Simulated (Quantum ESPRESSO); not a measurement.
# TlCrTe2: energy against a fixed spin moment

Aim: the energy of TlCrTe2 as a function of the total spin moment of its primitive cell.

Program: Quantum ESPRESSO 7.5. Level of theory: PBE; plane waves with GBRV 1.5 PBE potentials, no spin-orbit coupling. Results are calculated unless marked as measured.

### 1. Set-up

Symmetry: P-3m1, No. 164, trigonal system. Conventional cell: a = 4.110 Å, b = 4.110 Å, c = 7.949 Å, α = 90.00°, β = 90.00°, γ = 120.00°. Nearest to Cr lie 6 Te at 2.78 Å. Tl has 6 Te at 3.46 Å nearest. Te has 3 Cr at 2.78 Å and 3 Tl at 3.46 Å nearest. Farther neighbours and most contacts between anions are not listed.

As a file:

```
Cr Tl Te
1.0
     4.10983    0.00000    0.00000
    -2.05492    3.55922    0.00000
     0.00000    0.00000    7.94888
Cr Tl Te
1 1 2
Direct
  0.00000 0.00000 0.50000
  0.00000 0.00000 0.00000
  0.66667 0.33333 0.68330
  0.33333 0.66667 0.31670
```

The cell comes from Materials Project 2023-11-01, a database of computed structures, and need not be the stable phase.

### 2. The free run

ASE passes magmoms on as starting_magnetization. pw.x reads values of 1 or more as Bohr magnetons; where all are smaller, it reads them as fractions of the valence charge.

File pw.py:

```python
from ase import Atoms
from ase.calculators.espresso import Espresso, EspressoProfile

atoms = Atoms(['Cr', 'Tl', 'Te', 'Te'],
    cell=[[4.10983299, 0.0, 0.0],
         [-2.0549165, 3.55921978, 0.0],
         [0.0, 0.0, 7.94888338]],
    scaled_positions=[[0.0, 0.0, 0.5],
         [0.0, 0.0, 0.0],
         [0.66666667, 0.33333333, 0.68330262],
         [0.33333333, 0.66666667, 0.31669738]],
    pbc=True,
    magmoms=[3.0, 0.0, 0.0, 0.0])
input_data = {
    'control': {'calculation': 'scf', 'prefix': 'pwscf', 'outdir': './tmp', 'disk_io': 'nowf'},
    'system': {'ecutwfc': 50.0, 'ecutrho': 350.0, 'nbnd': 29, 'occupations': 'smearing', 'smearing': 'fd', 'degauss': 0.00367493, 'nspin': 2},
    'electrons': {'conv_thr': 8e-09, 'electron_maxstep': 150, 'mixing_beta': 0.3},
}
atoms.calc = Espresso(
    profile=EspressoProfile(command='mpirun -n 2 pw.x -nk 2', pseudo_dir='pseudo'),
    pseudopotentials={'Te': 'te_pbe_v1.uspp.F.UPF', 'Cr': 'cr_pbe_v1.5.uspp.F.UPF', 'Tl': 'tl_pbe_v1.2.uspp.F.UPF'},
    input_data=input_data,
    kpts=(6, 6, 6),
    koffset=(0, 0, 0))
atoms.get_potential_energy()
energy = atoms.calc.results['free_energy']
print(f'free energy: {energy:.6f} eV')
print('site moments (muB):', atoms.get_magnetic_moments().round(3))
```

Started as:

```
$ OMP_NUM_THREADS=1 python3 pw.py > pw.log
```

The log of the run:

```text
free energy: -5082.163507 eV
site moments (muB): [ 3.133 -0.011 -0.119 -0.119]

--- espresso.pwo ---
Program PWSCF v.7.5 starts

Warning: card &CELL ignored
Warning: card &FCP ignored
Warning: card &RISM ignored

     Message from routine setup:
     using ibrav=0 with symmetry is DISCOURAGED, use correct ibrav instead

     K-points division:     npool     =       2
     Subspace diagonalization in iterative solution of the eigenvalue problem:

     G-vector sticks info
     --------------------
     sticks:   dense  smooth     PW     G-vecs:    dense   smooth      PW
     Sum        1459     847    253                86759    37489    5941

     Using Slab Decomposition

     bravais-lattice index     =            0
     lattice parameter (alat)  =       7.7665  a.u.
     unit-cell volume          =     784.6603 (a.u.)^3
     number of atoms/cell      =            4
     number of atomic types    =            3
     number of electrons       =        39.00
     number of Kohn-Sham states=           29
     kinetic-energy cutoff     =      50.0000  Ry
     charge density cutoff     =     350.0000  Ry
     scf convergence threshold =      8.0E-09
     mixing beta               =       0.3000
     number of iterations used =            8  plain     mixing
     Exchange-correlation= SLA  PW   PBE  PBE
                           (   1   4   3   4   0   0   0)

     celldm(1)=   7.766459  celldm(2)=   0.000000  celldm(3)=   0.000000
     celldm(4)=   0.000000  celldm(5)=   0.000000  celldm(6)=   0.000000

     crystal axes: (cart. coord. in units of alat)
               a(1) = (   1.000000   0.000000   0.000000 )
               a(2) = (  -0.500000   0.866025   0.000000 )
               a(3) = (   0.000000   0.000000   1.934113 )

     reciprocal axes: (cart. coord. in units 2 pi/alat)
               b(1) = (  1.000000  0.577350 -0.000000 )
               b(2) = (  0.000000  1.154701  0.000000 )
               b(3) = (  0.000000 -0.000000  0.517033 )

     PseudoPot. # 1 for Cr read from file:
     cr_pbe_v1.5.uspp.F.UPF
     Pseudo is Ultrasoft + core correction, Zval = 14.0
     Generated by new atomic code, or converted to UPF format
     Using radial grid of  857 points,  6 beta functions with:
                l(1) =   0
                l(2) =   0
                l(3) =   1
                l(4) =   1
                l(5) =   2
                l(6) =   2
     Q(r) pseudized with  8 coefficients,  rinner =    0.950   0.950   0.950
                                                       0.950   0.950

     PseudoPot. # 2 for Tl read from file:
     tl_pbe_v1.2.uspp.F.UPF
     Pseudo is Ultrasoft + core correction, Zval = 13.0
     Generated by new atomic code, or converted to UPF format
     Using radial grid of  899 points,  6 beta functions with:
                l(1) =   0
                l(2) =   0
                l(3) =   1
                l(4) =   1
                l(5) =   2
                l(6) =   2
     Q(r) pseudized with  6 coefficients,  rinner =    1.100   1.100   1.100
                                                       1.100   1.100

     PseudoPot. # 3 for Te read from file:
     te_pbe_v1.uspp.F.UPF
     Pseudo is Ultrasoft + core correction, Zval =  6.0
     Generated by new atomic code, or converted to UPF format
     Using radial grid of  891 points,  5 beta functions with:
                l(1) =   0
                l(2) =   0
                l(3) =   1
                l(4) =   1
                l(5) =   2
     Q(r) pseudized with  6 coefficients,  rinner =    1.800   1.800   1.800
                                                       1.800   1.800

     atomic species   valence    mass     pseudopotential
     Cr               14.00    51.99610     Cr( 1.00)
     Tl               13.00   204.38000     Tl( 1.00)
     Te                6.00   127.60000     Te( 1.00)

     Starting magnetic structure
     atomic species   magnetization
     Cr              0.214
     Tl              0.000
     Te              0.000

     12 Sym. Ops., with inversion, found

   Cartesian axes

     site n.     atom                  positions (alat units)
         1        Cr     tau(   1) = (   0.0000000   0.0000000   0.9670567  )
         2        Tl     tau(   2) = (   0.0000000   0.0000000   0.0000000  )
         3        Te     tau(   3) = (   0.5000000   0.2886751   1.3215848  )
         4        Te     tau(   4) = (  -0.0000000   0.5773503   0.6125287  )

     number of k points=    34  Fermi-Dirac smearing, width (Ry)=  0.0037
                       cart. coord. in units 2pi/alat
        k(    1) = (   0.0000000   0.0000000   0.0000000), wk =   0.0046296
        k(    2) = (   0.0000000   0.0000000   0.0861721), wk =   0.0092593
        k(    3) = (   0.0000000   0.0000000   0.1723442), wk =   0.0092593
        k(    4) = (   0.0000000   0.0000000  -0.2585164), wk =   0.0046296
        k(    5) = (   0.0000000   0.1924501   0.0000000), wk =   0.0277778
        [... 29 further k-points ...]

     Dense  grid:    86759 G-vectors     FFT dimensions: (  48,  48,  90)

     Smooth grid:    37489 G-vectors     FFT dimensions: (  36,  36,  72)

     Check: negative core charge=   -0.000002
     Generating pointlists ...
     new r_m :   0.2795 (alat units)  2.1705 (a.u.) for type    1
     new r_m :   0.3472 (alat units)  2.6966 (a.u.) for type    2
     new r_m :   0.2795 (alat units)  2.1705 (a.u.) for type    3

     Initial potential from superposition of free atoms

     starting charge      37.9947, renormalised to      39.0000

     negative rho (up, down):  2.623E-02 2.597E-02
     Starting wfcs are   27 randomized atomic wfcs +    2 random wfcs

     Self-consistent Calculation

     iteration #  1     ecut=    50.00 Ry     beta= 0.30
     Davidson diagonalization with overlap
     ethr =  1.00E-02,  avg # of iterations =  5.7

     negative rho (up, down):  2.677E-02 2.724E-02

     total energy              =    -370.72048192 Ry
     estimated scf accuracy    <       7.01668976 Ry

     total magnetization       =     2.05 Bohr mag/cell
     absolute magnetization    =     2.35 Bohr mag/cell

     iteration #  2     ecut=    50.00 Ry     beta= 0.30
     Davidson diagonalization with overlap
     ethr =  1.00E-02,  avg # of iterations =  2.9

     negative rho (up, down):  2.665E-02 2.707E-02

     total energy              =    -372.47347577 Ry
     estimated scf accuracy    <      21.37258831 Ry

     total magnetization       =     0.07 Bohr mag/cell
     absolute magnetization    =     0.16 Bohr mag/cell

     iteration #  3     ecut=    50.00 Ry     beta= 0.30
     Davidson diagonalization with overlap
     ethr =  1.00E-02,  avg # of iterations =  2.8

     negative rho (up, down):  2.664E-02 2.707E-02

     total energy              =    -373.52293383 Ry
     estimated scf accuracy    <       0.98121044 Ry

     total magnetization       =     2.71 Bohr mag/cell
     absolute magnetization    =     2.93 Bohr mag/cell

     [... further iterations left out ...]

     iteration # 25     ecut=    50.00 Ry     beta= 0.30
     Davidson diagonalization with overlap
     ethr =  1.04E-08,  avg # of iterations =  1.5

     negative rho (up, down):  2.484E-02 2.887E-02

     total energy              =    -373.53216050 Ry
     estimated scf accuracy    <       0.00000027 Ry

     total magnetization       =     3.05 Bohr mag/cell
     absolute magnetization    =     3.84 Bohr mag/cell

     iteration # 26     ecut=    50.00 Ry     beta= 0.30
     Davidson diagonalization with overlap
     ethr =  6.89E-10,  avg # of iterations =  3.8

     negative rho (up, down):  2.484E-02 2.887E-02

     total energy              =    -373.53216074 Ry
     estimated scf accuracy    <       0.00000031 Ry

     total magnetization       =     3.05 Bohr mag/cell
     absolute magnetization    =     3.85 Bohr mag/cell

     iteration # 27     ecut=    50.00 Ry     beta= 0.30
     Davidson diagonalization with overlap
     ethr =  6.89E-10,  avg # of iterations =  1.4

     negative rho (up, down):  2.484E-02 2.887E-02

     total energy              =    -373.53216080 Ry
     estimated scf accuracy    <       0.00000001 Ry

     total magnetization       =     3.05 Bohr mag/cell
     absolute magnetization    =     3.85 Bohr mag/cell

     iteration # 28     ecut=    50.00 Ry     beta= 0.30
     Davidson diagonalization with overlap
     ethr =  3.58E-11,  avg # of iterations =  3.2

     negative rho (up, down):  2.484E-02 2.887E-02

     Magnetic moment per site  (integrated on atomic sphere of radius R)
     atom   1 (R=0.279)  charge= 12.5354  magn=  3.1328
     atom   2 (R=0.347)  charge= 11.7289  magn= -0.0112
     atom   3 (R=0.279)  charge=  3.3796  magn= -0.1191
     atom   4 (R=0.279)  charge=  3.3796  magn= -0.1191

     End of self-consistent calculation

     [... lines left out ...]
     the Fermi energy is     7.9211 ev

!    total energy              =    -373.53216082 Ry
     estimated scf accuracy    <          1.3E-09 Ry
     smearing contrib. (-TS)   =      -0.00064342 Ry
     internal energy E=F+TS    =    -373.53151740 Ry

     The total energy is F=E-TS. E is the sum of the following terms:
     one-electron contribution =    -164.93850956 Ry
     hartree contribution      =     101.15321369 Ry
     xc contribution           =    -113.54915269 Ry
     ewald contribution        =    -196.19706883 Ry

     total magnetization       =     3.05 Bohr mag/cell
     absolute magnetization    =     3.85 Bohr mag/cell

     convergence has been achieved in  28 iterations

=------------------------------------------------------------------------------=
   JOB DONE.
=------------------------------------------------------------------------------=
```

The job ended after 3.1 min (2 MPI ranks of Arm Neoverse V2, shared host; peak memory 0.68 GiB; 6.2 min of CPU time).

Spin moment in the atom's sphere by atom:

```
atom  spin moment in the atom's sphere (μB)
 Cr1                                   3.13
 Tl2                                  -0.01
 Te3                                  -0.12
 Te4                                  -0.12
```

This step gave:

* smearing term TS: 0.008754 eV
* magnetization: 3.055 μB
* absolute magnetization: 3.847 μB
* final state: ferromagnetic

### 3. Moment fixed at 0 μB

The two spin channels are filled to separate Fermi energies, so that the total moment meets the target. Half of the up one less the down one is the slope dE/dM.

Edit pw.py of step 2 so:

```diff
@@ -12,6 +12,6 @@
     pbc=True,
-    magmoms=[3.0, 0.0, 0.0, 0.0])
+    magmoms=[0.15, 0.0, 0.0, 0.0])
 input_data = {
     'control': {'calculation': 'scf', 'prefix': 'pwscf', 'outdir': './tmp', 'disk_io': 'nowf'},
-    'system': {'ecutwfc': 50.0, 'ecutrho': 350.0, 'nbnd': 29, 'occupations': 'smearing', 'smearing': 'fd', 'degauss': 0.00367493, 'nspin': 2},
+    'system': {'ecutwfc': 50.0, 'ecutrho': 350.0, 'nbnd': 30, 'occupations': 'smearing', 'smearing': 'fd', 'degauss': 0.00367493, 'nspin': 2, 'tot_magnetization': 0.0},
     'electrons': {'conv_thr': 8e-09, 'electron_maxstep': 150, 'mixing_beta': 0.3},
```

File espresso.pwi:

```
&CONTROL
   calculation      = 'scf'
   outdir           = './tmp'
   prefix           = 'pwscf'
   disk_io          = 'nowf'
   pseudo_dir       = 'pseudo'
/
&SYSTEM
   nbnd             = 30
   tot_magnetization = 0.0
   ecutwfc          = 50.0
   ecutrho          = 350.0
   occupations      = 'smearing'
   degauss          = 0.00367493
   smearing         = 'fd'
   nspin            = 2
   starting_magnetization(1) = 0.15
   starting_magnetization(2) = 0.0
   starting_magnetization(3) = 0.0
   ntyp             = 3
   nat              = 4
   ibrav            = 0
/
&ELECTRONS
   electron_maxstep = 150
   conv_thr         = 8e-09
   mixing_beta      = 0.3
/
&IONS
/
&CELL
/
&FCP
/
&RISM
/
ATOMIC_SPECIES
Cr  51.9961 cr_pbe_v1.5.uspp.F.UPF
Tl  204.38 tl_pbe_v1.2.uspp.F.UPF
Te  127.6 te_pbe_v1.uspp.F.UPF

K_POINTS automatic
6 6 6  0 0 0

CELL_PARAMETERS angstrom
4.10983299000000 0.00000000000000 0.00000000000000
-2.05491650000000 3.55921978000000 0.00000000000000
0.00000000000000 0.00000000000000 7.94888338000000

ATOMIC_POSITIONS angstrom
Cr  0.0000000000 0.0000000000 3.9744416900  
Tl  0.0000000000 0.0000000000 0.0000000000  
Te  2.0549165139 1.1864065815 5.4314928396  
Te  -0.0000000239 2.3728131985 2.5173905404
```

Started as:

```
$ OMP_NUM_THREADS=1 python3 pw.py > pw.log
```

The log of the run:

```text
     [... lines left out ...]
free energy: -5080.720746 eV
site moments (muB): [ 0.  0. -0. -0.]
--- espresso.pwo ---
Program PWSCF v.7.5 starts
     [... lines left out ...]
     number of atoms/cell      =            4
     [... lines left out ...]
     number of electrons       =        39.00 (up:  19.50, down:  19.50)
     number of Kohn-Sham states=           30
     kinetic-energy cutoff     =      50.0000  Ry
     charge density cutoff     =     350.0000  Ry
     scf convergence threshold =      8.0E-09
     [... lines left out ...]
     12 Sym. Ops., with inversion, found
     [... lines left out ...]
     number of k points=    34  Fermi-Dirac smearing, width (Ry)=  0.0037
     [... lines left out ...]
     iteration # 28     ecut=    50.00 Ry     beta= 0.30
     [... lines left out ...]
     Magnetic moment per site  (integrated on atomic sphere of radius R)
     atom   1 (R=0.279)  charge= 12.5439  magn=  0.0000
     atom   2 (R=0.347)  charge= 11.7314  magn=  0.0000
     atom   3 (R=0.279)  charge=  3.3437  magn= -0.0000
     atom   4 (R=0.279)  charge=  3.3437  magn= -0.0000
     [... lines left out ...]
     the spin up/dw Fermi energies are     7.8782    7.8783 ev
!    total energy              =    -373.42611981 Ry
     estimated scf accuracy    <          2.2E-09 Ry
     smearing contrib. (-TS)   =      -0.00566264 Ry
     [... lines left out ...]
     total magnetization       =     0.00 Bohr mag/cell
     absolute magnetization    =     0.00 Bohr mag/cell
     convergence has been achieved in  28 iterations
```

Wall time 3.2 min (2 MPI ranks); peak memory 0.69 GiB; 6.5 min of CPU time.

This step gave:

```yaml
magnetization: 0 μB
absolute_magnetization: 0 μB
half_the_difference_of_the_two_fermi_energies: -0.1 meV
largest_moment: 0 μB
```

### 4. Moment fixed at 0.516 μB

Edit pw.py of step 3 so:

```diff
@@ -12,6 +12,6 @@
     pbc=True,
-    magmoms=[0.15, 0.0, 0.0, 0.0])
+    magmoms=[0.516, 0.0, 0.0, 0.0])
 input_data = {
     'control': {'calculation': 'scf', 'prefix': 'pwscf', 'outdir': './tmp', 'disk_io': 'nowf'},
-    'system': {'ecutwfc': 50.0, 'ecutrho': 350.0, 'nbnd': 30, 'occupations': 'smearing', 'smearing': 'fd', 'degauss': 0.00367493, 'nspin': 2, 'tot_magnetization': 0.0},
+    'system': {'ecutwfc': 50.0, 'ecutrho': 350.0, 'nbnd': 30, 'occupations': 'smearing', 'smearing': 'fd', 'degauss': 0.00367493, 'nspin': 2, 'tot_magnetization': 0.516},
     'electrons': {'conv_thr': 8e-09, 'electron_maxstep': 150, 'mixing_beta': 0.3},
```

Started as:

```
$ OMP_NUM_THREADS=1 python3 pw.py > pw.log
```

The log of the run:

```text
     [... lines left out ...]
free energy: -5080.816359 eV
site moments (muB): [ 0.916 -0.044 -0.108 -0.108]
--- espresso.pwo ---
Program PWSCF v.7.5 starts
     [... lines left out ...]
     number of atoms/cell      =            4
     [... lines left out ...]
     number of electrons       =        39.00 (up:  19.76, down:  19.24)
     number of Kohn-Sham states=           30
     kinetic-energy cutoff     =      50.0000  Ry
     charge density cutoff     =     350.0000  Ry
     scf convergence threshold =      8.0E-09
     [... lines left out ...]
     12 Sym. Ops., with inversion, found
     [... lines left out ...]
     number of k points=    34  Fermi-Dirac smearing, width (Ry)=  0.0037
     [... lines left out ...]
     iteration # 21     ecut=    50.00 Ry     beta= 0.30
     [... lines left out ...]
     Magnetic moment per site  (integrated on atomic sphere of radius R)
     atom   1 (R=0.279)  charge= 12.5484  magn=  0.9159
     atom   2 (R=0.347)  charge= 11.7332  magn= -0.0436
     atom   3 (R=0.279)  charge=  3.3409  magn= -0.1077
     atom   4 (R=0.279)  charge=  3.3409  magn= -0.1077
     [... lines left out ...]
     the spin up/dw Fermi energies are     7.5967    8.2963 ev
!    total energy              =    -373.43314727 Ry
     estimated scf accuracy    <          7.0E-09 Ry
     smearing contrib. (-TS)   =      -0.00465434 Ry
     [... lines left out ...]
     total magnetization       =     0.52 Bohr mag/cell
     absolute magnetization    =     1.42 Bohr mag/cell
     convergence has been achieved in  21 iterations
```

It took 2.6 min on 2 MPI ranks; peak memory 0.7 GiB.

Spin moment in the atom's sphere by atom:

```
atom  spin moment in the atom's sphere (μB)
 Cr1                                  0.916
 Tl2                                 -0.044
 Te3                                 -0.108
 Te4                                 -0.108
```

Numbers from this step:

| Property | Result |
| --- | --- |
| magnetization | 0.516 μB |
| absolute magnetization | 1.417 μB |
| half the difference of the two Fermi energies | -349.8 meV |

(Continued in part 2 of 2.)

[Logs and program files are shortened in this print: banners, set-up blocks, solver, clock and traceback lines can be left out without a mark of their own.]

[Logs are printed without paths, hosts, clocks, repeated set-up lines and the standing remarks that a program may print on its own settings, such as how far it seeks lower states.]

[Hosts, paths, dates, database ids (printed as entryN), source tags and the programs' standing remarks are cut or masked in the printed files.]

[Where a cell is said to come from a database of computed structures, the database is the Materials Project.]
